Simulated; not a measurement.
# Br_O (0) in a 72-atom cell of SiO2 (P3_121)

Wanted: the geometry of Br_O at charge 0 in SiO2 (P3_121), and the states that it brings. We take a cell of 72 host atoms with 1 O taken out and 1 Br put in.

Calculated with an electronic-structure code; plane-wave PAW DFT, r2SCAN; relaxation and single points of a defect supercell.

### 1. Starting point

The cell holds 72 atoms: 24 Si, 47 O and 1 Br. Cell: a = 9.842 Å, b = 9.842 Å, c = 10.833 Å, α = 90.0°, β = 90.0°, γ = 120.0°. It derives from SiO2 (space group P3_121). Nearest the centre at fractional (0.293, 0.428, 0.559): Br14 at 0.00 Å, Si10 at 1.61 Å, Si30 at 1.62 Å, O16 at 2.62 Å, O34 at 2.62 Å, O9 at 2.62 Å, O35 at 2.64 Å, O4 at 2.65 Å.

Known beforehand: the electronic dielectric constant, (2.49, 2.49, 2.52), and the static one, (4.64, 4.64, 4.86), computed on the host (DFPT, PBEsol, on the r2SCAN cell), and a cell off the functional's own equilibrium shifts the ionic part.

The cell's shortest repeat is 9.8 Å.

The total moment is held at 1 μB.

### 2. Geometry, r2SCAN

Each atom starts 0.05 Å or so off its site in a random direction. Forces are taken at one point at (¼, ¼, ¼). The electron count is odd, so at least one spin is unpaired; this run locks the moment at 1 μB.

q0_M1.relax/input.yaml reads:

```yaml
crystal:
  lattice:
    - [9.84220413, 0.0, 0.0]
    - [-4.92110207, 8.52359881, 0.0]
    - [0.0, 0.0, 10.83306953]
  atoms:
    - { symbol: Si, position: [0.26551436, 0.26551436, 0.0] }
    - { symbol: Si, position: [0.0, 0.23448564, 0.33333333] }
    - { symbol: Si, position: [0.23448564, 0.0, 0.16666667] }
    - { symbol: O, position: [0.13451903, 0.2066065, 0.39229212] }
    - { symbol: O, position: [0.2933935, 0.42791253, 0.05895878] }
    - { symbol: O, position: [0.07208747, 0.36548097, 0.22562545] }
    - { symbol: O, position: [0.2066065, 0.13451903, 0.10770788] }
    - { symbol: O, position: [0.36548097, 0.07208747, 0.27437455] }
    - { symbol: O, position: [0.42791253, 0.2933935, 0.44104122] }
    - { symbol: Si, position: [0.26551436, 0.26551436, 0.5] }
    - { symbol: Si, position: [0.0, 0.23448564, 0.83333333] }
    - { symbol: Si, position: [0.23448564, 0.0, 0.66666667] }
    - { symbol: O, position: [0.13451903, 0.2066065, 0.89229212] }
    - { symbol: Br, position: [0.2933935, 0.42791253, 0.55895878] }
    - { symbol: O, position: [0.07208747, 0.36548097, 0.72562545] }
    - { symbol: O, position: [0.2066065, 0.13451903, 0.60770788] }
    - { symbol: O, position: [0.36548097, 0.07208747, 0.77437455] }
    - { symbol: O, position: [0.42791253, 0.2933935, 0.94104122] }
    - { symbol: Si, position: [0.26551436, 0.76551436, 0.0] }
    - { symbol: Si, position: [0.0, 0.73448564, 0.33333333] }
    - { symbol: Si, position: [0.23448564, 0.5, 0.16666667] }
    - { symbol: O, position: [0.13451903, 0.7066065, 0.39229212] }
    - { symbol: O, position: [0.2933935, 0.92791253, 0.05895878] }
    - { symbol: O, position: [0.07208747, 0.86548097, 0.22562545] }
    - { symbol: O, position: [0.2066065, 0.63451903, 0.10770788] }
    - { symbol: O, position: [0.36548097, 0.57208747, 0.27437455] }
    - { symbol: O, position: [0.42791253, 0.7933935, 0.44104122] }
    - { symbol: Si, position: [0.26551436, 0.76551436, 0.5] }
    - { symbol: Si, position: [0.0, 0.73448564, 0.83333333] }
    - { symbol: Si, position: [0.23448564, 0.5, 0.66666667] }
    - { symbol: O, position: [0.13451903, 0.7066065, 0.89229212] }
    - { symbol: O, position: [0.2933935, 0.92791253, 0.55895878] }
    - { symbol: O, position: [0.07208747, 0.86548097, 0.72562545] }
    - { symbol: O, position: [0.2066065, 0.63451903, 0.60770788] }
    - { symbol: O, position: [0.36548097, 0.57208747, 0.77437455] }
    - { symbol: O, position: [0.42791253, 0.7933935, 0.94104122] }
    - { symbol: Si, position: [0.76551436, 0.26551436, 0.0] }
    - { symbol: Si, position: [0.5, 0.23448564, 0.33333333] }
    - { symbol: Si, position: [0.73448564, 0.0, 0.16666667] }
    - { symbol: O, position: [0.63451903, 0.2066065, 0.39229212] }
    - { symbol: O, position: [0.7933935, 0.42791253, 0.05895878] }
    - { symbol: O, position: [0.57208747, 0.36548097, 0.22562545] }
    - { symbol: O, position: [0.7066065, 0.13451903, 0.10770788] }
    - { symbol: O, position: [0.86548097, 0.07208747, 0.27437455] }
    - { symbol: O, position: [0.92791253, 0.2933935, 0.44104122] }
    - { symbol: Si, position: [0.76551436, 0.26551436, 0.5] }
    - { symbol: Si, position: [0.5, 0.23448564, 0.83333333] }
    - { symbol: Si, position: [0.73448564, 0.0, 0.66666667] }
    - { symbol: O, position: [0.63451903, 0.2066065, 0.89229212] }
    - { symbol: O, position: [0.7933935, 0.42791253, 0.55895878] }
    - { symbol: O, position: [0.57208747, 0.36548097, 0.72562545] }
    - { symbol: O, position: [0.7066065, 0.13451903, 0.60770788] }
    - { symbol: O, position: [0.86548097, 0.07208747, 0.77437455] }
    - { symbol: O, position: [0.92791253, 0.2933935, 0.94104122] }
    - { symbol: Si, position: [0.76551436, 0.76551436, 0.0] }
    - { symbol: Si, position: [0.5, 0.73448564, 0.33333333] }
    - { symbol: Si, position: [0.73448564, 0.5, 0.16666667] }
    - { symbol: O, position: [0.63451903, 0.7066065, 0.39229212] }
    - { symbol: O, position: [0.7933935, 0.92791253, 0.05895878] }
    - { symbol: O, position: [0.57208747, 0.86548097, 0.22562545] }
    - { symbol: O, position: [0.7066065, 0.63451903, 0.10770788] }
    - { symbol: O, position: [0.86548097, 0.57208747, 0.27437455] }
    - { symbol: O, position: [0.92791253, 0.7933935, 0.44104122] }
    - { symbol: Si, position: [0.76551436, 0.76551436, 0.5] }
    - { symbol: Si, position: [0.5, 0.73448564, 0.83333333] }
    - { symbol: Si, position: [0.73448564, 0.5, 0.66666667] }
    - { symbol: O, position: [0.63451903, 0.7066065, 0.89229212] }
    - { symbol: O, position: [0.7933935, 0.92791253, 0.55895878] }
    - { symbol: O, position: [0.57208747, 0.86548097, 0.72562545] }
    - { symbol: O, position: [0.7066065, 0.63451903, 0.60770788] }
    - { symbol: O, position: [0.86548097, 0.57208747, 0.77437455] }
    - { symbol: O, position: [0.92791253, 0.7933935, 0.94104122] }
  host:
    repeats: [2, 2, 2]
    atoms:
      - { symbol: Si, position: [0.53102872, 0.53102872, 0.0] }
      - { symbol: Si, position: [0.0, 0.46897128, 0.66666667] }
      # ... 7 more atoms of the perfect host
basis:
  ecutwfc: 500
  xc_grid: 2
hamiltonian:
  xc: r2scan
  pseudopotentials: { kind: paw, paw: { folder: soft_1 } }
kpoints:
  mp_grid: { grid: [1, 1, 1], shift: [0.25, 0.25, 0.25] }
magnetization:
  spin_polarized: true
  initial_magnetization: 1
  spin_locking: { lock_magnetization: hard }
scf:
  occupations: { method: fixed }
  max_iter: 80
output:
  forces: true
  charged_corrections:
    epsilon: [2.49, 2.49, 2.52]
    static_epsilon: [4.64, 4.64, 4.86]
    defect_position: [0.293394, 0.427913, 0.558959]
relax:
  f_tol: 0.02
  max_steps: 80
  random_displacement: { amplitude: 0.05, seed: 9946 }
checkpoint:
  write: "../q0_M1.relax.run"
  compress: false
  write_wavefunctions: true
  write_every: 100000
```

The run is started by

```bash
> dft run input.yaml --threads 4 --pin off --max-ram 7536MiB --backend cpu --events-out ev --progress --plain --runs-dir out
```

Numbers of over 12 decimals in the logs are rounded to 6 here.

The log of the run:

```text
[... repeated set-up lines and file paths are left out, and long positions are rounded to six places ...]
Warning: This run holds its total moment fixed (magnetization.spin_locking.lock_magnetization: hard) and mixes its density by anderson or broyden (scf.mixing.algorithm, typed or taken by auto). [...]
Engine: dft, aarch64-unknown-linux-gnu
Pseudopotentials: kind: paw
Pseudopotential: Si, paw, valence charge 4, recommended cutoff 500 eV (meta_gga), soft_1/Si.paw
Pseudopotential: O, paw, valence charge 6, recommended cutoff 500 eV (meta_gga), soft_1/O.paw
Pseudopotential: Br, paw, valence charge 7, recommended cutoff 500 eV (meta_gga), soft_1/Br.paw
Functional definition: r2SCAN
  parameter k0 = 0.174
  parameter k1 = 0.065
  parameter a1 = 4.9479
  exchange = r2scan_x(k0 = k0, k1 = k1, a1 = a1)
  correlation = r2scan_c
Crystal: 72 atoms, lattice volume = 908.797 Å³
Basis set: ecut = 500 eV, 23025 PW (Γ), exchange–correlation on 144×144×160 points (8 copies of the dense FFT grid, shifted against one another)
Bands: 265, of which v1, the nominal top of the filled ones, is band 193 counted from 1 (192 counted from 0)
Symmetry: 1 space group operations
k-points: 1
Non-local potential: Si, projectors of the file, l = 0: 2, l = 1: 2, l = 2: 1
Non-local potential: O, projectors of the file, l = 0: 2, l = 1: 2, l = 2: 1
Non-local potential: Br, projectors of the file, l = 0: 2, l = 1: 2, l = 2: 2
PAW form: soft (Blöchl's): semilocal exchange-correlation on the pseudo side does not see the compensation charge
PAW frozen core: Si, regenerated for the run's functional (the file was generated under x = pbe(κ = 0.804, μ = 0.219515), c = pbe(β = 0.066725))
PAW frozen core: O, regenerated for the run's functional (the file was generated under x = pbe(κ = 0.804, μ = 0.219515), c = pbe(β = 0.066725))
PAW frozen core: Br, regenerated for the run's functional (the file was generated under x = pbe(κ = 0.804, μ = 0.219515), c = pbe(β = 0.066725))
PAW one-centre angular grid: Si, 302 points (default); XC on 160 Gauss nodes
PAW one-centre angular grid: O, 302 points (default); XC on 160 Gauss nodes
PAW one-centre angular grid: Br, 302 points (default); XC on 160 Gauss nodes
Initial density: superposition of atomic densities (chi_scale 0.1, normalization cell, long waves kept (reshape's long-wave potential 0.23 eV rms))
Starting moments: Σ|m| = 1 μB on 72 of 72 sites
Initial wavefunctions: pseudopotential atomic-orbital guess
Functional: x = r2scan, c = r2scan; τ floored in thin density (d = 2e-4 eV/Å³)
SCF iter   1: F=—  HF=-44952.164429 eV  |F-HF|=—  |Δ(HF+E_count)|=         —  Δρ=6.58e-2 (↑6.48e-2 ↓6.58e-2)  dr2=1.41e2  dr2_τ=4.17e0  dr2_m=2.43e-2  M=1.000 μB ∫|m|=1.003 μB  β_m=1.20  ethr=3.10e-3  ⟨swp⟩=7.0  Hψ=2044  notcnv=0  defer=138
preconditioner: auto → Resta (q_TF=auto, 2.364 Å⁻¹)  ε∞=2.9  [insulator: Δε(μ)=0.142 eV  Ē_g=15.240 eV  n_scr=212 (ndim 8)  ℏωp=20.9 eV  f_vac=0.003  ε∞_Penn≈2.9]
spin=Collinear: Resta preconditioning applied to the charge; magnetization (m = ρ↑ − ρ↓) channel mixes plain (no charge-response kernel on spin).
SCF iter   2: F=—  HF=-44925.193568 eV  |F-HF|=—  |Δ(HF+E_count)|=    2.70e1  Δρ=3.29e-2 (↑3.29e-2 ↓3.25e-2)  dr2=3.72e1  dr2_τ=4.27e-1  dr2_m=4.28e-2  M=1.000 μB ∫|m|=1.075 μB  β_m=1.20  ethr=3.10e-3  ⟨swp⟩=3.0  Hψ=951  notcnv=0  defer=138  κ⁻¹=1.0e0(r=1)
SCF iter   3: F=—  HF=-44921.982567 eV  |F-HF|=—  |Δ(HF+E_count)|=    3.21e0  Δρ=1.68e-2 (↑1.63e-2 ↓1.68e-2)  dr2=5.55e0  dr2_τ=8.70e-2  dr2_m=2.22e-2  M=1.000 μB ∫|m|=1.249 μB  β_m=1.20  ethr=3.10e-3  ⟨swp⟩=3.5  Hψ=806  notcnv=0  defer=138  κ⁻¹=6.0e-2(r=2)
SCF iter   4: F=—  HF=-44922.617440 eV  |F-HF|=—  |Δ(HF+E_count)|=   6.35e-1  Δρ=1.02e-2 (↑1.00e-2 ↓1.02e-2)  dr2=1.58e0  dr2_τ=3.78e-2  dr2_m=4.72e-3  M=1.000 μB ∫|m|=1.150 μB  β_m=1.20  ethr=1.44e-3  ⟨swp⟩=3.0  Hψ=857  notcnv=0  defer=136  κ⁻¹=9.2e-3(r=3)
SCF iter   5: F=—  HF=-44922.912846 eV  |F-HF|=—  |Δ(HF+E_count)|=   2.95e-1  Δρ=3.98e-3 (↑3.98e-3 ↓2.03e-3)  dr2=5.42e-1  dr2_τ=2.86e-3  dr2_m=2.35e-2  M=1.000 μB ∫|m|=1.094 μB  β_m=1.20  ethr=4.10e-4  ⟨swp⟩=4.0  Hψ=774  notcnv=0  defer=141  κ⁻¹=2.0e-3(r=4)
SCF iter   6: F=—  HF=-44922.904475 eV  |F-HF|=—  |Δ(HF+E_count)|=   8.37e-3  Δρ=3.08e-3 (↑3.08e-3 ↓1.95e-3)  dr2=3.84e-1  dr2_τ=1.89e-3  dr2_m=7.42e-3  M=1.000 μB ∫|m|=1.084 μB  β_m=1.20  ethr=1.41e-4  ⟨swp⟩=2.5  Hψ=478  notcnv=0  defer=141  κ⁻¹=1.0e-4(r=5)
SCF iter   7: F=—  HF=-44922.972066 eV  |F-HF|=—  |Δ(HF+E_count)|=   6.76e-2  Δρ=3.23e-3 (↑3.23e-3 ↓8.87e-4)  dr2=3.33e-1  dr2_τ=2.71e-3  dr2_m=2.28e-2  M=1.000 μB ∫|m|=1.083 μB  β_m=1.20  ethr=9.99e-5  ⟨swp⟩=5.0  Hψ=951  notcnv=0  defer=141  κ⁻¹=1.3e-5(r=6)
SCF iter   8: F=—  HF=-44922.940538 eV  |F-HF|=—  |Δ(HF+E_count)|=   3.15e-2  Δρ=1.88e-3 (↑1.88e-3 ↓6.81e-4)  dr2=1.14e-1  dr2_τ=7.43e-4  dr2_m=6.97e-3  M=1.000 μB ∫|m|=1.081 μB  β_m=1.20  ethr=8.66e-5  ⟨swp⟩=4.0  Hψ=894  notcnv=0  defer=141  κ⁻¹=9.6e-6(r=7)
SCF iter   9: F=—  HF=-44922.933478 eV  |F-HF|=—  |Δ(HF+E_count)|=   7.06e-3  Δρ=1.07e-3 (↑1.07e-3 ↓5.73e-4)  dr2=3.62e-2  dr2_τ=2.59e-4  dr2_m=1.72e-3  M=1.000 μB ∫|m|=1.087 μB  β_m=1.20  ethr=2.96e-5  ⟨swp⟩=4.0  Hψ=795  notcnv=0  defer=141  κ⁻¹=8.8e-6(r=8)
[...]
relax step  11: F+E_penalty+E_count = -44942.24315898 eV  Δ(F+E_penalty+E_count) = -1.256e-1 eV  max|allowed force component| = 6.518e-1 eV/Å  Δτ_max = 0.2000 Å  (8 SCF iters, dr2 threshold 1.00e-4 eV, accepted)
relax step  12: F+E_penalty+E_count = -44942.28932596 eV  Δ(F+E_penalty+E_count) = -4.617e-2 eV  max|allowed force component| = 7.258e-1 eV/Å  Δτ_max = 0.1037 Å  (7 SCF iters, dr2 threshold 1.00e-4 eV, accepted)
relax step  13: F+E_penalty+E_count = -44942.31981353 eV  Δ(F+E_penalty+E_count) = -3.049e-2 eV  max|allowed force component| = 6.734e-2 eV/Å  Δτ_max = 0.0417 Å  (6 SCF iters, dr2 threshold 1.00e-4 eV, accepted)
relax step  14: F+E_penalty+E_count = -44942.32158170 eV  Δ(F+E_penalty+E_count) = -1.768e-3 eV  max|allowed force component| = 4.583e-2 eV/Å  Δτ_max = 0.0199 Å  (9 SCF iters, accepted)
[...]
relax step  15: F+E_penalty+E_count = -44942.32195488 eV  Δ(F+E_penalty+E_count) = -3.732e-4 eV  max|allowed force component| = 1.455e-2 eV/Å  Δτ_max = 0.0109 Å  (8 SCF iters, accepted)
NSCF: frozen V_eff on 1 k-points
the band table was solved once a step of the walk had ended and its energy, with any forces and stress, was formed, with the checks that follow a solve (2915 applications of the Hamiltonian). They found nothing against the state; [...]
iter 1 solved again at ethr=1.29e-11 eV; its pass at ethr=3.10e-3 eV (dr2=4.97e-8 eV) is discarded
SCF iter   1: F=—  HF=-44942.321955 eV  |F-HF|=—  |Δ(HF+E_count)|=         —  Δρ=1.63e-6 (↑1.63e-6 ↓1.61e-6)  dr2=4.97e-8  dr2_τ=1.25e-9  dr2_m=1.77e-10  M=1.000 μB ∫|m|=1.067 μB  β_m=1.20  ethr=1.29e-11  ⟨swp⟩=1.0  Hψ=1472  notcnv=0
SCF iter   2: F=-44942.321955 eV  HF=-44942.321955 eV  |F-HF|=3.39e-8  |Δ(HF+E_count)|=   2.33e-8  Δρ=1.18e-6 (↑1.18e-6 ↓1.18e-6)  dr2=2.94e-8  dr2_τ=6.94e-10  dr2_m=5.82e-12  M=1.000 μB ∫|m|=1.067 μB  ethr=1.29e-11  ⟨swp⟩=3.0  Hψ=1058  notcnv=0
SCF 16 converged in 2 iterations: F = -44942.321955 eV  dr2 = 2.94e-8
NSCF: frozen V_eff on 1 k-points
the band table was solved once a step of the walk had ended and its energy, with any forces and stress, was formed, with the checks that follow a solve (1858 applications of the Hamiltonian). They found nothing against the state; [...]
SCF converged after 2 iterations
Stability not checked: this state was not tested for a lower state beside it, because the mixer in use, unlike msr1, does not test its closes by its own steps (another_mixer; see scf.mixing.algorithm and scf.lower_state_search)
Magnetization: 1.0000 μB (193.0000 up, 192.0000 down)
Absolute magnetization: 1.0703 μB (∫|ρ↑−ρ↓|, with the PAW one-centre terms)
Spin contamination: 0.0026 ħ² per cell (⟨S²⟩ above its minimum at these occupations)
Per-site moments (μB) at R_I (Å): [(1.6209993340926363e-5, 0.663842), (0.00123072, 0.657452), (-0.000301562, 0.661524), [... 69 left out ...]
Free energy (F): -44942.321955 eV
Harris-Foulkes:  -44942.321955 eV  (|F-HF|=3.39e-8)
Internal energy: -44942.321955 eV  (E = F + TS)
E sigma→0 (E₀):  -44942.321955 eV
Fermi energy:    5.361954 (↑ 5.361954, ↓ 3.121248) eV
--- Per-component energies (eV) ---
  E_band       = -1846.388345
  E_kinetic    = 9370.266696
  E_local      = -23085.441943  (includes V_loc(G=0)·N_el)
  E_nonlocal   = 2993.628646
  E_hartree    = 8480.689599
  E_xc         = -4838.218128
  E_vxc        = -6244.150548  (∫ρ·V_xc dr)
  E_paw        = -22575.941030  (= ΣΔE_a)
  E_vpaw       = -2229.403816  (= ΣTr[D̂ρ^β])
  E_aug_tail   = 0.013255  (compensation charges beyond the density's cutoff)
  E_vtau       = 387.320203  (kinetic-family band-sum trace: ∫τ·v_τ [+ j·A + Jᵃ·Aᵃ] dr)
  E_ewald      = -15283.825230
  E_core_change = -3.493821  (= ΣΔE_core)
  E_smearing   = -0.000000  (= −TS)
  E_closure    = 0.000000  (closes the sum)
  Σ components = -44942.321955   (vs F -44942.321955, Δ=0.00e0)
--- Forces (eV/Å), atoms counted from 1 ---
  atom   1  Si     0.00076058    -0.00451397     0.00466755
  atom   2  Si     0.00332978    -0.00341529    -0.00043450
  [... 1 atom left out ...]
  atom   4  O      0.00121655     0.00578568     0.00388397
  [... 4 atoms left out ...]
  atom   9  O      0.00002727     0.00005198    -0.00061330
  atom  10  Si    -0.00133624    -0.00651600    -0.00139339
  [... 3 atoms left out ...]
  atom  14  Br    -0.01456595     0.01307685     0.00207452
  atom  15  O      0.00579792     0.00641752    -0.00517352
  atom  16  O     -0.00264254     0.00426198     0.00150129
  [... 9 atoms left out ...]
  atom  26  O     -0.00072893    -0.00014185     0.00026606
  [... 3 atoms left out ...]
  atom  30  Si    -0.00001924    -0.00243905     0.00565127
  [... 3 atoms left out ...]
  atom  34  O      0.00263273    -0.00268391    -0.00139324
  atom  35  O      0.00176462    -0.00382672    -0.00427716
  [... 37 atoms left out ...]
  max |Σ_I F_I| component: 1.82e-3 eV/Å
--- Band table (eV) ---
  k-point 0 ↑: bands = ["-18.0307", "-17.8912", "-17.8495", "-17.8010", [... 257 left out ...] "15.0371", "15.0544", "15.1382", "15.1676"]
  k-point 0 ↓: bands = ["-18.0246", "-17.8864", "-17.8462", "-17.7926", [... 257 left out ...] "15.0495", "15.0743", "15.1558", "15.1890"]
--- Relaxed structure (15 steps of the walk, 15 accepted, 0 SCFs on fresh bases) ---
  F+E_penalty+E_count = -44942.32195488 eV   max|allowed force component| = 1.455e-2 eV/Å
  atoms:
    - { symbol: Si, position: [0.267084, 0.276956, 0.003098] }
    - { symbol: Si, position: [-0.000977, 0.242832, 0.331114] }
    [... 1 atom left out ...]
    - { symbol: O, position: [0.134331, 0.213345, 0.381340] }
    [... 4 atoms left out ...]
    - { symbol: O, position: [0.407283, 0.237146, 0.429218] }
    - { symbol: Si, position: [0.217067, 0.128703, 0.449271] }
    [... 3 atoms left out ...]
    - { symbol: Br, position: [0.365884, 0.464101, 0.556172] }
    - { symbol: O, position: [0.068648, 0.364812, 0.726083] }
    - { symbol: O, position: [0.181597, 0.107978, 0.598025] }
    [... 9 atoms left out ...]
    - { symbol: O, position: [0.366026, 0.578253, 0.276071] }
    [... 3 atoms left out ...]
    - { symbol: Si, position: [0.230052, 0.515499, 0.683869] }
    [... 3 atoms left out ...]
    - { symbol: O, position: [0.194826, 0.638673, 0.613660] }
    - { symbol: O, position: [0.343866, 0.585763, 0.802109] }
    [... 37 atoms left out ...]
```

Run time: 12 min. Hardware: 4 threads of Arm Neoverse V1, shared host; peak memory 3.6 GiB.

The steps of the relaxation:

```
step  energy less that of the first step (eV)  largest force component (eV/Å)
   1                                   0.0000                         28.0650
   2                                 -11.6948                          8.7571
   3                                 -15.4287                          3.5778
   4                                 -16.7816                          2.0553
   5                                 -17.6184                          3.1098
   6                                 -18.1883                          1.9726
   7                                 -18.2947                          2.4657
   8                                 -18.8183                          1.1240
   9                                 -19.0654                          1.3787
  10                                 -19.1831                          0.6698
  11                                 -19.3087                          0.6518
  12                                 -19.3548                          0.7258
  13                                 -19.3853                          0.0673
  14                                 -19.3871                          0.0458
  15                                 -19.3874                          0.0145
```

The atoms that moved most (Å, from the sites as typed, ahead of the random displacement, the mean shift of all atoms taken out):

```
atom      dx      dy      dz  length
Si10   0.199  -1.170  -0.550   1.308
Br14   0.538   0.304  -0.030   0.618
  O9   0.076  -0.484  -0.128   0.506
  O8   0.294  -0.092  -0.335   0.455
 O35  -0.278   0.112   0.300   0.424
 O23  -0.239   0.028  -0.263   0.356
 O16  -0.113  -0.230  -0.105   0.277
Si38   0.176  -0.164  -0.124   0.270
```

The largest force component ends at 0.0145 eV/Å, within the tolerance of 0.02 eV/Å. The energy fell by 19.39 eV, counted from the randomly displaced start.

Neighbours of Br14 at the end:

```
atom  distance (Å)
Si30         2.152
  O9         2.821
 O35         2.973
 O34         3.011
  O4         3.041
 O16         3.070
Si10         3.090
 O70         3.100
 O58         3.115
```

Among the bonds that opened: Si10–Br14 1.61 to 3.09 Å.

(Continued in part 2 of 2.)

[Logs are printed without paths, hosts, clocks, repeated set-up lines and the standing remarks that a program may print on its own settings, such as how far it seeks lower states.]

[Hosts, paths, dates, database ids (printed as entryN), source tags and the programs' standing remarks are cut or masked in the printed files.]

[A defect's name tells the site on which it was built; relaxed atoms can leave that site.]

[For some hosts the program warned that the k-mesh of the response run may be too coarse for force constants and the static dielectric constant; such warnings are not shown here.]
